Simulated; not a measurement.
# Mg_K (+1) in a 64-atom cell of KCl (Fm-3m)

Aim: the structure, spin and electronic states of Mg_K in KCl (Fm-3m) with charge +1. The model is a cell of 64 host atoms with 1 K taken out and 1 Mg put in.

Main program and level: unnamed code; plane-wave PAW DFT, PBE; relaxation and single points of a defect supercell at fixed charge in a uniform background.

### 1. Starting point

The cell holds 64 atoms: 31 K, 32 Cl and 1 Mg. Cell: a = 12.757 Å, b = 12.757 Å, c = 12.757 Å, α = 90.0°, β = 90.0°, γ = 90.0°. It derives from KCl (space group Fm-3m). Nearest the centre at fractional (0.500, 0.500, 0.500): Mg57 at 0.00 Å, Cl63 at 3.19 Å, Cl62 at 3.19 Å, Cl61 at 3.19 Å, Cl31 at 3.19 Å, Cl46 at 3.19 Å, Cl53 at 3.19 Å, K58 at 4.51 Å. The cell carries charge +1.

Structure file:

```xyz
64
Lattice="12.7571 0.0000 0.0000 0.0000 12.7571 0.0000 0.0000 0.0000 12.7571" Properties=species:S:1:pos:R:3 pbc="T T T"
K     0.0000    0.0000    0.0000
K     0.0000    3.1893    3.1893
K     3.1893    0.0000    3.1893
K     3.1893    3.1893    0.0000
Cl    0.0000    0.0000    3.1893
Cl    0.0000    3.1893    0.0000
Cl    3.1893    0.0000    0.0000
Cl    3.1893    3.1893    3.1893
K     0.0000    0.0000    6.3786
K     0.0000    3.1893    9.5679
K     3.1893    0.0000    9.5679
K     3.1893    3.1893    6.3786
Cl    0.0000    0.0000    9.5679
Cl    0.0000    3.1893    6.3786
Cl    3.1893    0.0000    6.3786
Cl    3.1893    3.1893    9.5679
K     0.0000    6.3786    0.0000
K     0.0000    9.5679    3.1893
K     3.1893    6.3786    3.1893
K     3.1893    9.5679    0.0000
Cl    0.0000    6.3786    3.1893
Cl    0.0000    9.5679    0.0000
Cl    3.1893    6.3786    0.0000
Cl    3.1893    9.5679    3.1893
K     0.0000    6.3786    6.3786
K     0.0000    9.5679    9.5679
K     3.1893    6.3786    9.5679
K     3.1893    9.5679    6.3786
Cl    0.0000    6.3786    9.5679
Cl    0.0000    9.5679    6.3786
Cl    3.1893    6.3786    6.3786
Cl    3.1893    9.5679    9.5679
K     6.3786    0.0000    0.0000
K     6.3786    3.1893    3.1893
K     9.5679    0.0000    3.1893
K     9.5679    3.1893    0.0000
Cl    6.3786    0.0000    3.1893
Cl    6.3786    3.1893    0.0000
Cl    9.5679    0.0000    0.0000
Cl    9.5679    3.1893    3.1893
K     6.3786    0.0000    6.3786
K     6.3786    3.1893    9.5679
K     9.5679    0.0000    9.5679
K     9.5679    3.1893    6.3786
Cl    6.3786    0.0000    9.5679
Cl    6.3786    3.1893    6.3786
Cl    9.5679    0.0000    6.3786
Cl    9.5679    3.1893    9.5679
K     6.3786    6.3786    0.0000
K     6.3786    9.5679    3.1893
K     9.5679    6.3786    3.1893
K     9.5679    9.5679    0.0000
Cl    6.3786    6.3786    3.1893
Cl    6.3786    9.5679    0.0000
Cl    9.5679    6.3786    0.0000
Cl    9.5679    9.5679    3.1893
Mg    6.3786    6.3786    6.3786
K     6.3786    9.5679    9.5679
K     9.5679    6.3786    9.5679
K     9.5679    9.5679    6.3786
Cl    6.3786    6.3786    9.5679
Cl    6.3786    9.5679    6.3786
Cl    9.5679    6.3786    6.3786
Cl    9.5679    9.5679    9.5679
```

The host's dielectric constants go in as inputs: 2.28 for the electrons alone, 5.57 with the ions, from a response run on this crystal (DFPT, PBE) at that run's own cell.

The cell's shortest repeat is 12.8 Å.

### 2. Relaxation, PBE

Each atom starts 0.03 Å or so off its site in a random direction: a symmetric start keeps its symmetry, and would miss off-centre moves and Jahn–Teller distortions. Forces are taken at the zone centre alone. The cell holds 1 electron fewer than the neutral one, with a uniform background that keeps it neutral on the whole.

File qp1.relax_smeared/input.yaml:

```yaml
crystal:
  lattice:
    - [6.37857113, 0.0, 0.0]
    - [0.0, 6.37857113, 0.0]
    - [0.0, 0.0, 6.37857113]
  atoms:
    - { symbol: K, position: [0.0, 0.0, 0.0] }
    - { symbol: K, position: [0.0, 0.5, 0.5] }
    - { symbol: K, position: [0.5, 0.0, 0.5] }
    - { symbol: K, position: [0.5, 0.5, 0.0] }
    - { symbol: Cl, position: [0.0, 0.0, 0.5] }
    - { symbol: Cl, position: [0.0, 0.5, 0.0] }
    - { symbol: Cl, position: [0.5, 0.0, 0.0] }
    - { symbol: Cl, position: [0.5, 0.5, 0.5] }
  supercell: [2, 2, 2]
  defects: [{ substitution: { at: 56, symbol: Mg } }]
total_charge: 1
basis:
  ecutwfc: 420
  xc_grid: 2
hamiltonian:
  xc: pbe
  pseudopotentials: { kind: paw, paw: { folder: soft_1 } }
kpoints:
  mp_grid: { grid: [1, 1, 1] }
scf:
  occupations: { method: fermi_dirac, width: 0.01 }
  max_iter: 60
output:
  forces: true
  charged_corrections: { epsilon: 2.28, static_epsilon: 5.57 }
relax:
  f_tol: 0.008
  max_steps: 80
  random_displacement: { amplitude: 0.03, seed: 5 }
checkpoint:
  write: "../qp1.relax_smeared.run"
  compress: false
  write_wavefunctions: true
  write_every: 100000
```

The run is started by

```console
$ dft run input.yaml --threads 4 --pin off --max-ram 7536MiB --backend cpu --events-out ev --progress --plain --runs-dir out
```

Numbers of over 12 decimals in the logs are rounded to 6 here.

Log:

```text
[... repeated set-up lines and file paths are left out, and long positions are rounded to six places ...]
Engine: dft, aarch64-unknown-linux-gnu
Pseudopotentials: kind: paw
Pseudopotential: K, paw, valence charge 9, recommended cutoff 420 eV (normal), soft_1/K.paw
Pseudopotential: Cl, paw, valence charge 7, recommended cutoff 420 eV (normal), soft_1/Cl.paw
Pseudopotential: Mg, paw, valence charge 10, recommended cutoff 420 eV (normal), soft_1/Mg.paw
Functional definition: PBE
  parameter kappa = 0.804
  parameter beta = 0.066725
  exchange = pbe_x(kappa = kappa, mu = beta*pi^2/3)
  correlation = pbe_c(beta = beta)
Crystal: 64 atoms, lattice volume = 2076.157 Å³
Basis set: ecut = 420 eV, 40651 PW (Γ), exchange–correlation on 180×180×180 points (8 copies of the dense FFT grid, shifted against one another)
Bands: 320, of which v1, the nominal top of the filled ones, is band 256 counted from 1 (255 counted from 0)
Symmetry: 1 space group operations
k-points: 1
Non-local potential: K, projectors of the file, l = 0: 3, l = 1: 2, l = 2: 2
Non-local potential: Cl, projectors of the file, l = 0: 2, l = 1: 2, l = 2: 1
Non-local potential: Mg, projectors of the file, l = 0: 3, l = 1: 2, l = 2: 1
PAW form: soft (Blöchl's): semilocal exchange-correlation on the pseudo side does not see the compensation charge
PAW one-centre angular grid: K, 110 points (default); XC on 64 Gauss nodes
PAW one-centre angular grid: Cl, 110 points (default); XC on 64 Gauss nodes
PAW one-centre angular grid: Mg, 110 points (default); XC on 64 Gauss nodes
Initial density: superposition of atomic densities (chi_scale 0.1, normalization cell, long waves kept (reshape's long-wave potential 0.08 eV rms))
Initial wavefunctions: pseudopotential atomic-orbital guess
Functional: x = pbe(κ = 0.804, μ = 0.219515), c = pbe(β = 0.066725)
SCF iter   1: F=—  HF=-84294.256407 eV  |F-HF|=—  |Δ(HF+E_count)|=         —  Δρ=4.53e-2  dr2=6.96e1  ethr=3.10e-3  ⟨swp⟩=7.0  Hψ=1488  notcnv=0  defer=11
preconditioner: auto → Resta (q_TF=auto, 2.161 Å⁻¹)  ε∞=2.5  [insulator: Δε(μ)=3.205 eV  Ē_g=14.069 eV  σ=0.010 eV  W_gap=1.00  n_scr=364 (ndim 8)  ℏωp=17.1 eV  f_vac=0.000  D(μ)=0.00/eV (n_scr^D=0)  ε∞_Penn≈2.5]
SCF iter   2: F=—  HF=-84268.458372 eV  |F-HF|=—  |Δ(HF+E_count)|=    2.58e1  Δρ=1.37e-2  dr2=8.78e0  ethr=3.10e-3  ⟨swp⟩=4.0  Hψ=633  notcnv=0  defer=59
SCF iter   3: F=—  HF=-84265.283631 eV  |F-HF|=—  |Δ(HF+E_count)|=    3.17e0  Δρ=5.56e-3  dr2=1.05e0  ethr=1.71e-3  ⟨swp⟩=5.0  Hψ=895  notcnv=0  defer=59
SCF iter   4: F=—  HF=-84265.338046 eV  |F-HF|=—  |Δ(HF+E_count)|=   5.44e-2  Δρ=1.57e-3  dr2=8.58e-2  ethr=2.05e-4  ⟨swp⟩=6.0  Hψ=528  notcnv=0  defer=59
SCF iter   5: F=—  HF=-84265.375728 eV  |F-HF|=—  |Δ(HF+E_count)|=   3.77e-2  Δρ=3.86e-4  dr2=5.48e-3  ethr=1.68e-5  ⟨swp⟩=4.0  Hψ=602  notcnv=0  defer=59
SCF iter   6: F=—  HF=-84265.383323 eV  |F-HF|=—  |Δ(HF+E_count)|=   7.60e-3  Δρ=1.57e-4  dr2=8.13e-4  ethr=1.07e-6  ⟨swp⟩=3.0  Hψ=484  notcnv=0  defer=59
SCF iter   7: F=—  HF=-84265.384430 eV  |F-HF|=—  |Δ(HF+E_count)|=   1.11e-3  Δρ=4.25e-5  dr2=3.45e-5  ethr=1.59e-7  ⟨swp⟩=3.0  Hψ=521  notcnv=0  defer=59
SCF iter   8: F=—  HF=-84265.384475 eV  |F-HF|=—  |Δ(HF+E_count)|=   4.51e-5  Δρ=1.03e-5  dr2=2.78e-6  ethr=6.75e-9  ⟨swp⟩=2.0  Hψ=514  notcnv=0  defer=59
SCF iter   9: F=-84265.384478 eV  HF=-84265.384478 eV  |F-HF|=2.06e-7  |Δ(HF+E_count)|=   3.02e-6  Δρ=2.02e-6  dr2=1.09e-7  ethr=3.13e-10  ⟨swp⟩=5.0  Hψ=937  notcnv=0
SCF 1 converged in 9 iterations: F = -84265.384478 eV  dr2 = 1.09e-7
  greatest PAW one-centre occupation: 1.000 electrons in one spin orbital (limit 2), on the Mg atom at site 56 (counted from 0), in its partial waves of l = 0
relax step   1: F+E_penalty+E_count = -84265.38447827 eV  Δ(F+E_penalty+E_count) = +0.000e0 eV  max|allowed force component| = 1.133e0 eV/Å  Δτ_max = 0.0000 Å  (9 SCF iters, dr2 threshold 1.60e-6 eV, accepted)
[... the SCF cycles and remarks between the steps are left out from here to the last step ...]
relax step   2: F+E_penalty+E_count = -84266.64578486 eV  Δ(F+E_penalty+E_count) = -1.261e0 eV  max|allowed force component| = 8.629e-1 eV/Å  Δτ_max = 0.1969 Å  (5 SCF iters, dr2 threshold 8.03e-5 eV, accepted)
relax step   3: F+E_penalty+E_count = -84267.44805638 eV  Δ(F+E_penalty+E_count) = -8.023e-1 eV  max|allowed force component| = 5.227e-1 eV/Å  Δτ_max = 0.1939 Å  (5 SCF iters, dr2 threshold 4.65e-5 eV, accepted)
relax step   4: F+E_penalty+E_count = -84267.77721259 eV  Δ(F+E_penalty+E_count) = -3.292e-1 eV  max|allowed force component| = 1.235e-1 eV/Å  Δτ_max = 0.1960 Å  (4 SCF iters, dr2 threshold 1.00e-4 eV, accepted)
relax step   5: F+E_penalty+E_count = -84267.79026743 eV  Δ(F+E_penalty+E_count) = -1.305e-2 eV  max|allowed force component| = 3.230e-2 eV/Å  Δτ_max = 0.0367 Å  (6 SCF iters, dr2 threshold 9.54e-7 eV, accepted)
SCF iter   1: F=—  HF=-84267.793098 eV  |F-HF|=—  |Δ(HF+E_count)|=         —  Δρ=4.55e-4  dr2=6.30e-3  ethr=8.45e-6  ⟨swp⟩=6.0  Hψ=826  notcnv=0  defer=60
SCF iter   2: F=—  HF=-84267.791078 eV  |F-HF|=—  |Δ(HF+E_count)|=   2.02e-3  Δρ=1.55e-4  dr2=6.38e-4  ethr=1.23e-6  ⟨swp⟩=2.0  Hψ=526  notcnv=0  defer=60
SCF iter   3: F=—  HF=-84267.790969 eV  |F-HF|=—  |Δ(HF+E_count)|=   1.09e-4  Δρ=5.00e-5  dr2=4.94e-5  ethr=1.25e-7  ⟨swp⟩=2.0  Hψ=514  notcnv=0  defer=60
SCF iter   4: F=—  HF=-84267.791906 eV  |F-HF|=—  |Δ(HF+E_count)|=   9.36e-4  Δρ=1.72e-5  dr2=7.24e-6  ethr=9.65e-9  ⟨swp⟩=2.0  Hψ=520  notcnv=0  defer=60
SCF iter   5: F=—  HF=-84267.791906 eV  |F-HF|=—  |Δ(HF+E_count)|=   4.35e-7  Δρ=6.37e-6  dr2=9.69e-7  ethr=1.41e-9  ⟨swp⟩=2.0  Hψ=510  notcnv=0  defer=60
SCF iter   6: F=—  HF=-84267.791906 eV  |F-HF|=—  |Δ(HF+E_count)|=   2.09e-7  Δρ=1.61e-6  dr2=8.11e-8  ethr=1.89e-10  ⟨swp⟩=2.0  Hψ=481  notcnv=0  defer=60
SCF iter   7: F=-84267.791906 eV  HF=-84267.791906 eV  |F-HF|=1.41e-8  |Δ(HF+E_count)|=   1.78e-8  Δρ=8.43e-7  dr2=2.13e-8  ethr=1.27e-11  ⟨swp⟩=4.0  Hψ=931  notcnv=0
SCF 6 converged in 7 iterations: F = -84267.791906 eV  dr2 = 2.13e-8
relax step   6: F+E_penalty+E_count = -84267.79190624 eV  Δ(F+E_penalty+E_count) = -1.639e-3 eV  max|allowed force component| = 5.481e-3 eV/Å  Δτ_max = 0.0232 Å  (7 SCF iters, accepted)
NSCF: frozen V_eff on 1 k-points
the band table was solved once a step of the walk had ended and its energy, with any forces and stress, was formed, with the checks that follow a solve (1429 applications of the Hamiltonian). They found nothing against the state; [...]
SCF converged after 7 iterations
Free energy (F): -84267.791906 eV
Harris-Foulkes:  -84267.791906 eV  (|F-HF|=1.41e-8)
Internal energy: -84267.791906 eV  (E = F + TS)
E sigma→0 (E₀):  -84267.791906 eV
Fermi energy:    3.031967 eV
--- Per-component energies (eV) ---
  E_band       = -4654.740667
  E_kinetic    = 12867.866658
  E_local      = -28902.705463  (includes V_loc(G=0)·N_el)
  E_nonlocal   = 1583.700621
  E_hartree    = 9879.459250
  E_xc         = -7683.497997
  E_vxc        = -8913.289656  (∫ρ·V_xc dr)
  E_paw        = -45639.917065  (= ΣΔE_a)
  E_vpaw       = -1049.233894  (= ΣTr[D̂ρ^β])
  E_aug_tail   = 0.003127  (compensation charges beyond the density's cutoff)
  E_ewald      = -26372.701038
  E_smearing   = -0.000000  (= −TS)
  E_closure    = 0.000000  (closes the sum)
  E_deformation_potential = 9.448435  (in the stress; not in F)
  Σ components = -84267.791906   (vs F -84267.791906, Δ=0.00e0)
--- Forces (eV/Å), atoms counted from 1 ---
  atom   1  K     -0.00005415    -0.00012342     0.00034491
  atom   2  K      0.00021872    -0.00024457     0.00021929
  [... 9 atoms left out ...]
  atom  12  K     -0.00068374     0.00046766     0.00103148
  [... 18 atoms left out ...]
  atom  31  Cl    -0.00007408     0.00031708    -0.00149665
  [... 2 atoms left out ...]
  atom  34  K     -0.00046745    -0.00139975    -0.00085598
  [... 7 atoms left out ...]
  atom  42  K     -0.00054217     0.00052320    -0.00020046
  [... 3 atoms left out ...]
  atom  46  Cl     0.00004884     0.00044948    -0.00107828
  [... 6 atoms left out ...]
  atom  53  Cl     0.00038180     0.00018198     0.00194914
  [... 3 atoms left out ...]
  atom  57  Mg    -0.00171682    -0.00122780     0.00548011
  [... 3 atoms left out ...]
  atom  61  Cl     0.00018317     0.00045615     0.00269633
  atom  62  Cl     0.00093216    -0.00076826    -0.00122077
  atom  63  Cl    -0.00109365    -0.00020419    -0.00120941
  [... 1 atom left out ...]
  max |Σ_I F_I| component: 7.41e-5 eV/Å
--- Charged-cell corrections in eV (Makov–Payne, q = +1.000 e, ε = 5.570) ---
  F (periodic)     = -84267.791906  (uncorrected; the corrections below are reported, never added to it)
  E_corr1          = +0.287487  (monopole, q²α_M/2εL)
  F Makov-Payne    = -84267.504419  (F + E_corr1; no measured alignment; for a localised charge, not one spread in a band: unchecked)
  no potential alignment in this run, which stands beside a crystal: run the host's input off dft write-host-input, and read the two finished runs by dft place-levels (neither reads a slab, a wire or a sheet, whose cell leaves a vacuum)
--- Band table (eV) ---
  k-point 0: bands = ["-73.1768", "-39.9300", "-39.9300", "-39.9299", [... 312 left out ...] "8.8634", "8.8634", "8.8635", "9.0754"]
--- Relaxed structure (6 steps of the walk, 6 accepted, 0 SCFs on fresh bases) ---
  F+E_penalty+E_count = -84267.79190624 eV   max|allowed force component| = 5.481e-3 eV/Å
  atoms:
    - { symbol: K, position: [9.382185218291585e-5, 3.880444576837445e-5, -0.000306] }
    - { symbol: K, position: [0.000101, 0.249122, 0.248787] }
    [... 9 atoms left out ...]
    - { symbol: K, position: [0.251336, 0.251254, 0.499640] }
    [... 18 atoms left out ...]
    - { symbol: Cl, position: [0.295045, 0.500040, 0.499496] }
    [... 2 atoms left out ...]
    - { symbol: K, position: [0.500131, 0.250984, 0.251095] }
    [... 7 atoms left out ...]
    - { symbol: K, position: [0.500172, 0.251411, 0.748603] }
    [... 3 atoms left out ...]
    - { symbol: Cl, position: [0.500226, 0.294796, 0.499484] }
    [... 6 atoms left out ...]
    - { symbol: Cl, position: [0.500186, 0.500070, 0.293666] }
    [... 3 atoms left out ...]
    - { symbol: Mg, position: [0.500174, 0.500073, 0.499490] }
    [... 3 atoms left out ...]
    - { symbol: Cl, position: [0.500234, 0.500048, 0.704232] }
    - { symbol: Cl, position: [0.500133, 0.705510, 0.499533] }
    - { symbol: Cl, position: [0.705739, 0.500108, 0.499487] }
    [... 1 atom left out ...]
```

Run time: 72 s. Hardware: 4 threads of Arm Neoverse V2, shared host; peak memory 2.2 GiB; 4.6 min of CPU time.

Relaxation path:

| step | energy less that of the first step (eV) | largest force component (eV/Å) |
| --- | --- | --- |
| 1 | 0.0000 | 1.1335 |
| 2 | -1.2613 | 0.8629 |
| 3 | -2.0636 | 0.5227 |
| 4 | -2.3927 | 0.1235 |
| 5 | -2.4058 | 0.0323 |
| 6 | -2.4074 | 0.0055 |

The atoms that moved most (Å, from the sites as typed, ahead of the random displacement, the mean shift of all atoms taken out):

| atom | dx | dy | dz | length |
| --- | --- | --- | --- | --- |
| Cl61 | 0.002 | 0.000 | -0.581 | 0.581 |
| Cl31 | 0.574 | 0.000 | -0.003 | 0.574 |
| Cl46 | 0.002 | 0.571 | -0.004 | 0.571 |
| Cl62 | 0.001 | -0.568 | -0.003 | 0.568 |
| Cl63 | -0.566 | 0.001 | -0.004 | 0.566 |
| Cl53 | 0.001 | 0.001 | 0.560 | 0.560 |
| Cl37 | 0.000 | 0.000 | 0.067 | 0.067 |
| Cl47 | -0.066 | 0.000 | 0.000 | 0.066 |

The largest force component ends at 0.0055 eV/Å, within the tolerance of 0.008 eV/Å. The energy fell by 2.41 eV, counted from the randomly displaced start.

Neighbours of Mg57 at the end:

| atom | distance (Å) |
| --- | --- |
| Cl61 | 2.612 |
| Cl31 | 2.617 |
| Cl46 | 2.619 |
| Cl62 | 2.621 |
| Cl63 | 2.622 |
| Cl53 | 2.626 |
| K50 | 4.486 |
| K51 | 4.487 |
| K34 | 4.488 |
| K19 | 4.488 |
| K60 | 4.488 |
| K44 | 4.489 |
| K28 | 4.489 |
| K12 | 4.489 |
| K27 | 4.490 |
| K59 | 4.490 |

[end of part 1 of 2]

[Logs are printed without paths, hosts, clocks, repeated set-up lines and the standing remarks that a program may print on its own settings, such as how far it seeks lower states.]

[Hosts, paths, dates, database ids (printed as entryN), source tags and the programs' standing remarks are cut or masked in the printed files.]

[A defect's name tells the site on which it was built; relaxed atoms can leave that site.]

[For some hosts the program warned that the k-mesh of the response run may be too coarse for force constants and the static dielectric constant; such warnings are not shown here.]
